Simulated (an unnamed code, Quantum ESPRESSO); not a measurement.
# LiH (Fm-3m): functionals and potentials for phonons

How much do the vibrations of LiH (Fm-3m) move from one level of theory to another?

Program: Quantum ESPRESSO 7.5. Level of theory: DFT PBE, scalar-relativistic, plane waves, GBRV ultrasoft pseudopotentials. Results are calculated unless marked as measured.

The database entry behind the starting cell differs from later determinations by our own check (the deuteride, about 0.2 % short), so it need not match the best structure at ambient conditions.

**1. The starting structure**

Symmetry: Fm-3m, No. 225, cubic system. The conventional cell has a = 4.074 Å, b = 4.074 Å, c = 4.074 Å, α = 90.00°, β = 90.00°, γ = 90.00°. Li has 6 H at 2.04 Å nearest. Nearest to H lie 6 Li at 2.04 Å. Farther neighbours are not listed.

**2. A first look**

A cheap run with smearing and empty bands tells whether the crystal has a gap, which decides between fixed occupations and smearing later on.

The input, probe.in:

```
 &control
    calculation='scf',
    prefix='x',
    outdir='./tmp',
    pseudo_dir='./pseudo',
    tprnfor=.true.,
    tstress=.true.,
    verbosity='high',
 /
 &system
    ibrav=0,
    nat=2,
    ntyp=2,
    ecutwfc=45.0,
    ecutrho=270.0,
    occupations='smearing',
    smearing='gaussian',
    degauss=0.01,
 /
 &electrons
    conv_thr=1.0d-07,
    mixing_beta=0.7,
    electron_maxstep=100,
 /
ATOMIC_SPECIES
 Li      6.9400  Li.upf
 H       1.0080  H.upf
CELL_PARAMETERS angstrom
    -2.036750000    0.000000000    2.036750000
     0.000000000    2.036750000    2.036750000
    -2.036750000    2.036750000    0.000000000
ATOMIC_POSITIONS crystal
 Li     0.000000000   0.000000000   0.000000000
 H      0.500000000   0.500000000   0.500000000
K_POINTS automatic
 8 8 8 0 0 0
```

Started as:

```
OMP_NUM_THREADS=1 mpirun -n 2 pw.x -nk 2 -in probe.in > probe.out
```

The program printed:

```text
[banners, grids, parts of the stress and lines that vanish by symmetry left out]
Program PWSCF v.7.5
     Message from routine setup:
     using ibrav=0 with symmetry is DISCOURAGED, use correct ibrav instead
[...]
kinetic-energy cutoff     =      45.0000  Ry
     charge density cutoff     =     270.0000  Ry
     scf convergence threshold =      1.0E-07
[...]
Exchange-correlation=  SLA  PW   PBX  PBC
                           (   1   4   3   4   0   0   0)
[...]
48 Sym. Ops., with inversion, found
[...]
(     0          1          0      )
                  (     0          0          1      )
[...]
(  0.0000000  1.0000000  0.0000000 )
                  ( -0.0000000 -0.0000000  1.0000000 )
[...]
(     1          0         -1      )
                  (     0          0         -1      )
[...]
( -0.0000000 -1.0000000 -0.0000000 )
[...]
(     0          1         -1      )
                  (     0          1          0      )
[...]
( -1.0000000  0.0000000  0.0000000 )
                  (  0.0000000  1.0000000 -0.0000000 )
[...]
number of k points=    29  Gaussian smearing, width (Ry)=  0.0100
[...]
End of self-consistent calculation
[...]
the Fermi energy is     1.6024 ev
!    total energy              =     -15.69944834 Ry
[...]
convergence has been achieved in   5 iterations
[...]
atom    1 type  1   force =     0.00000000    0.00000000    0.00000000
     atom    2 type  2   force =    -0.00000000   -0.00000000    0.00000000
[...]
Total force =     0.000000     Total SCF correction =     0.000000
[...]
total   stress  (Ry/bohr**3)                   (kbar)     P=      -15.63
[...]
XML data file, charge density, pseudopotentials, collected wavefunctions

   JOB DONE.
```

The job ended after 1.8 s (2 MPI ranks of Arm Neoverse N1, shared host).

Read from the output:

```
volume per atom   : 8.449 Å³
pressure          : -1.563 GPa
gap on the k-mesh : 3.018 eV
```

A gap of 3.0 eV opens on this mesh, so the crystal is taken as an insulator; the start stands at -1.6 GPa.

**3. Relaxation**

The harmonic expansion starts where the forces on the atoms vanish, and stress shifts the frequencies, so cell and atoms are relaxed with tight thresholds.

The input, relax.in:

```
 &control
    calculation='vc-relax',
    prefix='x',
    outdir='./tmp',
    pseudo_dir='./pseudo',
    tprnfor=.true.,
    tstress=.true.,
    forc_conv_thr=2.0d-05,
    etot_conv_thr=1.0d-07,
    nstep=40,
 /
 &system
    ibrav=0,
    nat=2,
    ntyp=2,
    ecutwfc=45.0,
    ecutrho=270.0,
    occupations='fixed',
    nbnd=4,
 /
 &electrons
    conv_thr=1.0d-11,
    mixing_beta=0.7,
    electron_maxstep=100,
 /
 &ions
 /
 &cell
    press_conv_thr=0.2,
 /
ATOMIC_SPECIES
 Li      6.9400  Li.upf
 H       1.0080  H.upf
CELL_PARAMETERS angstrom
    -2.036750000    0.000000000    2.036750000
     0.000000000    2.036750000    2.036750000
    -2.036750000    2.036750000    0.000000000
ATOMIC_POSITIONS crystal
 Li     0.000000000   0.000000000   0.000000000
 H      0.500000000   0.500000000   0.500000000
K_POINTS automatic
 8 8 8 0 0 0
```

Started as:

```
OMP_NUM_THREADS=1 mpirun -n 2 pw.x -nk 2 -in relax.in > relax.out
```

The program printed:

```text
[banners, grids, parts of the stress and lines that vanish by symmetry left out]
[banner, memory and clock lines left out]
Program PWSCF v.7.5

[...]
kinetic-energy cutoff     =      45.0000  Ry
     charge density cutoff     =     270.0000  Ry
     scf convergence threshold =      1.0E-11
[...]
energy convergence thresh.=      1.0E-07
     force convergence thresh. =      2.0E-05
     press convergence thresh. =      2.0E-01
     Exchange-correlation=  SLA  PW   PBX  PBC
                           (   1   4   3   4   0   0   0)
[...]
48 Sym. Ops., with inversion, found
[...]
number of k points=    29
[...]
End of self-consistent calculation
[...]
highest occupied, lowest unoccupied level (ev):     0.3852    3.4035
!    total energy              =     -15.69944834 Ry
[...]
convergence has been achieved in   9 iterations
[...]
atom    1 type  1   force =     0.00000000   -0.00000000    0.00000000
     atom    2 type  2   force =    -0.00000000    0.00000000   -0.00000000
     Total force =     0.000000     Total SCF correction =     0.000000
[...]
total   stress  (Ry/bohr**3)                   (kbar)     P=      -16.48
[...]
number of bfgs steps    =   0
[...]
CELL_PARAMETERS (angstrom)
[...]
ATOMIC_POSITIONS (crystal)
Li               0.0000000000        0.0000000000       -0.0000000000
H                0.5000000000        0.5000000000        0.5000000000
[...]
New effective cutoffs (rho, wfc):  270.67   45.22
[...]
End of self-consistent calculation
[...]
highest occupied, lowest unoccupied level (ev):     0.4272    3.4399
!    total energy              =     -15.69954692 Ry
[...]
convergence has been achieved in   4 iterations
[...]
atom    1 type  1   force =     0.00000000    0.00000000    0.00000000
     atom    2 type  2   force =    -0.00000000    0.00000000   -0.00000000
     Total force =     0.000000     Total SCF correction =     0.000000
[...]
total   stress  (Ry/bohr**3)                   (kbar)     P=      -13.86
[...]
number of bfgs steps    =   1
[...]
WARNING: bfgs curvature condition failed, Theta= 0.956
[...]
CELL_PARAMETERS (angstrom)
[...]
ATOMIC_POSITIONS (crystal)
Li               0.0000000000        0.0000000000       -0.0000000000
H                0.5000000000        0.5000000000        0.5000000000
[...]
New effective cutoffs (rho, wfc):  272.97   45.61
[...]
End of self-consistent calculation
[...]
highest occupied, lowest unoccupied level (ev):     0.4911    3.4952
!    total energy              =     -15.69966145 Ry
[...]
convergence has been achieved in   6 iterations
[...]
atom    1 type  1   force =    -0.00000000   -0.00000000   -0.00000000
     atom    2 type  2   force =     0.00000000    0.00000000   -0.00000000
     Total force =     0.000000     Total SCF correction =     0.000000
[...]
total   stress  (Ry/bohr**3)                   (kbar)     P=       -9.78
[...]
number of bfgs steps    =   2
[...]
CELL_PARAMETERS (angstrom)
[...]
ATOMIC_POSITIONS (crystal)
[...]
New effective cutoffs (rho, wfc):  276.46   46.19
[...]
End of self-consistent calculation
[...]
highest occupied, lowest unoccupied level (ev):     0.5890    3.5797
!    total energy              =     -15.69975587 Ry
[...]
convergence has been achieved in   6 iterations
[...]
atom    1 type  1   force =    -0.00000000    0.00000000   -0.00000000
     atom    2 type  2   force =     0.00000000    0.00000000    0.00000000
     Total force =     0.000000     Total SCF correction =     0.000000
[...]
total   stress  (Ry/bohr**3)                   (kbar)     P=       -3.28
[...]
number of bfgs steps    =   3
[...]
CELL_PARAMETERS (angstrom)
[...]
ATOMIC_POSITIONS (crystal)
[...]
New effective cutoffs (rho, wfc):  278.22   46.48
[...]
End of self-consistent calculation
[...]
highest occupied, lowest unoccupied level (ev):     0.6385    3.6222
!    total energy              =     -15.69976710 Ry
[...]
convergence has been achieved in   5 iterations
[...]
atom    1 type  1   force =     0.00000000    0.00000000   -0.00000000
     atom    2 type  2   force =    -0.00000000   -0.00000000    0.00000000
     Total force =     0.000000     Total SCF correction =     0.000000
[...]
total   stress  (Ry/bohr**3)                   (kbar)     P=        0.11
[...]
number of bfgs steps    =   4
[...]
CELL_PARAMETERS (angstrom)
[...]
ATOMIC_POSITIONS (crystal)
[...]
New effective cutoffs (rho, wfc):  278.16   46.48
[...]
End of self-consistent calculation
[...]
highest occupied, lowest unoccupied level (ev):     0.6368    3.6208
!    total energy              =     -15.69976711 Ry
[...]
convergence has been achieved in   3 iterations
[...]
atom    1 type  1   force =    -0.00000000   -0.00000000    0.00000000
     atom    2 type  2   force =     0.00000000    0.00000000   -0.00000000
     Total force =     0.000000     Total SCF correction =     0.000000
[...]
total   stress  (Ry/bohr**3)                   (kbar)     P=       -0.00
[...]
bfgs converged in   6 scf cycles and   5 bfgs steps
[...]
End of BFGS Geometry Optimization
     Final enthalpy           =     -15.6997671108 Ry
     File ./tmp/x.bfgs deleted, as requested
[...]
CELL_PARAMETERS (angstrom)
[...]
ATOMIC_POSITIONS (crystal)
Li               0.0000000000       -0.0000000000        0.0000000000
H                0.5000000000        0.5000000000        0.5000000000
[...]
Final scf calculation at the relaxed structure.
[...]
kinetic-energy cutoff     =      45.0000  Ry
     charge density cutoff     =     270.0000  Ry
     scf convergence threshold =      1.0E-13
[...]
press convergence thresh. =      2.0E-01
     Exchange-correlation=  SLA  PW   PBX  PBC
                           (   1   4   3   4   0   0   0)
[...]
48 Sym. Ops., with inversion, found
[...]
number of k points=    29
[...]
End of self-consistent calculation
[...]
highest occupied, lowest unoccupied level (ev):     0.6368    3.6208
!    total energy              =     -15.69976513 Ry
[...]
convergence has been achieved in  10 iterations
[...]
atom    1 type  1   force =     0.00000000    0.00000000    0.00000000
     atom    2 type  2   force =    -0.00000000   -0.00000000    0.00000000
     Total force =     0.000000     Total SCF correction =     0.000000
[...]
total   stress  (Ry/bohr**3)                   (kbar)     P=        0.00
[...]
XML data file, charge density, pseudopotentials, collected wavefunctions
```

It took 7.2 s on 2 MPI ranks; 14 s of CPU time.

The steps of the relaxation:

| step | energy less that of the first step (eV) | largest force (eV/Å) | pressure (GPa) | volume (Å³) |
| --- | --- | --- | --- | --- |
| 1 | 0.0000 | 0.0000 | -1.65 | 16.90 |
| 2 | -0.0013 | 0.0000 | -1.39 | 16.76 |
| 3 | -0.0029 | 0.0000 | -0.98 | 16.55 |
| 4 | -0.0042 | 0.0000 | -0.33 | 16.23 |
| 5 | -0.0043 | 0.0000 | 0.01 | 16.08 |
| 6 | -0.0043 | 0.0000 | 0.00 | 16.08 |
| 7 | -0.0043 | 0.0000 | 0.00 | 16.08 |

| conventional cell, symmetrised | before | after | change |
| --- | --- | --- | --- |
| a (Å) | 4.074 | 4.007 | -1.6 % |
| b (Å) | 4.074 | 4.007 | -1.6 % |
| c (Å) | 4.074 | 4.007 | -1.6 % |
| volume (Å³/atom) | 8.45 | 8.04 | -4.8 % |

The relaxed structure:

```cif
data_structure
_symmetry_space_group_name_H-M 'P 1'
_symmetry_Int_Tables_number 1
_cell_length_a 2.8334
_cell_length_b 2.8334
_cell_length_c 2.8334
_cell_angle_alpha 60.000
_cell_angle_beta 60.000
_cell_angle_gamma 60.000
_cell_volume 16.08
loop_
_atom_site_label
_atom_site_type_symbol
_atom_site_fract_x
_atom_site_fract_y
_atom_site_fract_z
_atom_site_occupancy
Li1 Li 0.00000 0.00000 0.00000 1
H2 H 0.50000 0.50000 0.50000 1
```

The last row of the table of steps is pw.x's closing run on a basis chosen anew for the final cell, so its energy can jump.

Numbers from this step:

```yaml
volume_per_atom: 8.042 Å³
pressure: 0 GPa
gap_on_the_k_mesh: 2.984 eV
```

The volume changes by -4.8 % from the cell with which this run began.

**4. Self-consistent run for the response**

The response is built on this ground state, so it is converged far tighter than an energy would need. With a gap, occupations are fixed, which also allows the response to an electric field.

The input, scf.in:

```
 &control
    calculation='scf',
    prefix='x',
    outdir='./tmp',
    pseudo_dir='./pseudo',
    tprnfor=.true.,
    tstress=.true.,
 /
 &system
    ibrav=0,
    nat=2,
    ntyp=2,
    ecutwfc=45.0,
    ecutrho=270.0,
    occupations='fixed',
    nbnd=4,
 /
 &electrons
    conv_thr=1.0d-12,
    mixing_beta=0.7,
    electron_maxstep=100,
 /
ATOMIC_SPECIES
 Li      6.9400  Li.upf
 H       1.0080  H.upf
CELL_PARAMETERS angstrom
    -2.003516835    0.000000000    2.003516835
     0.000000000    2.003516835    2.003516835
    -2.003516835    2.003516835    0.000000000
ATOMIC_POSITIONS crystal
 Li     0.000000000   0.000000000   0.000000000
 H      0.500000000   0.500000000   0.500000000
K_POINTS automatic
 8 8 8 0 0 0
```

Started as:

```
OMP_NUM_THREADS=1 mpirun -n 2 pw.x -nk 2 -in scf.in > scf.out
```

The program printed:

```text
[banners, grids, parts of the stress and lines that vanish by symmetry left out]
[banner, memory and clock lines left out]
Program PWSCF v.7.5

[...]
kinetic-energy cutoff     =      45.0000  Ry
     charge density cutoff     =     270.0000  Ry
     scf convergence threshold =      1.0E-12
[...]
Exchange-correlation=  SLA  PW   PBX  PBC
                           (   1   4   3   4   0   0   0)
[...]
48 Sym. Ops., with inversion, found
[...]
number of k points=    29
[...]
End of self-consistent calculation
[...]
highest occupied, lowest unoccupied level (ev):     0.6368    3.6208
!    total energy              =     -15.69976513 Ry
[...]
convergence has been achieved in   9 iterations
[...]
atom    1 type  1   force =    -0.00000000   -0.00000000   -0.00000000
     atom    2 type  2   force =     0.00000000    0.00000000    0.00000000
     Total force =     0.000000     Total SCF correction =     0.000000
[...]
total   stress  (Ry/bohr**3)                   (kbar)     P=        0.01
[...]
XML data file, charge density, pseudopotentials, collected wavefunctions
```

The job ended after 2 s (2 MPI ranks).

Numbers from this step:

| Property | Result |
| --- | --- |
| pressure | 0.001 GPa |

The cell stands at 0.001 GPa, close enough for phonons.

[end of part 1 of 3]

[Host names and launcher messages were left out of these logs when they were recorded.]

[Logs are printed without paths, hosts, clocks, repeated set-up lines and the standing remarks that a program may print on its own settings, such as how far it seeks lower states.]

[Hosts, paths, dates, database ids (printed as entryN), source tags and the programs' standing remarks are cut or masked in the printed files.]
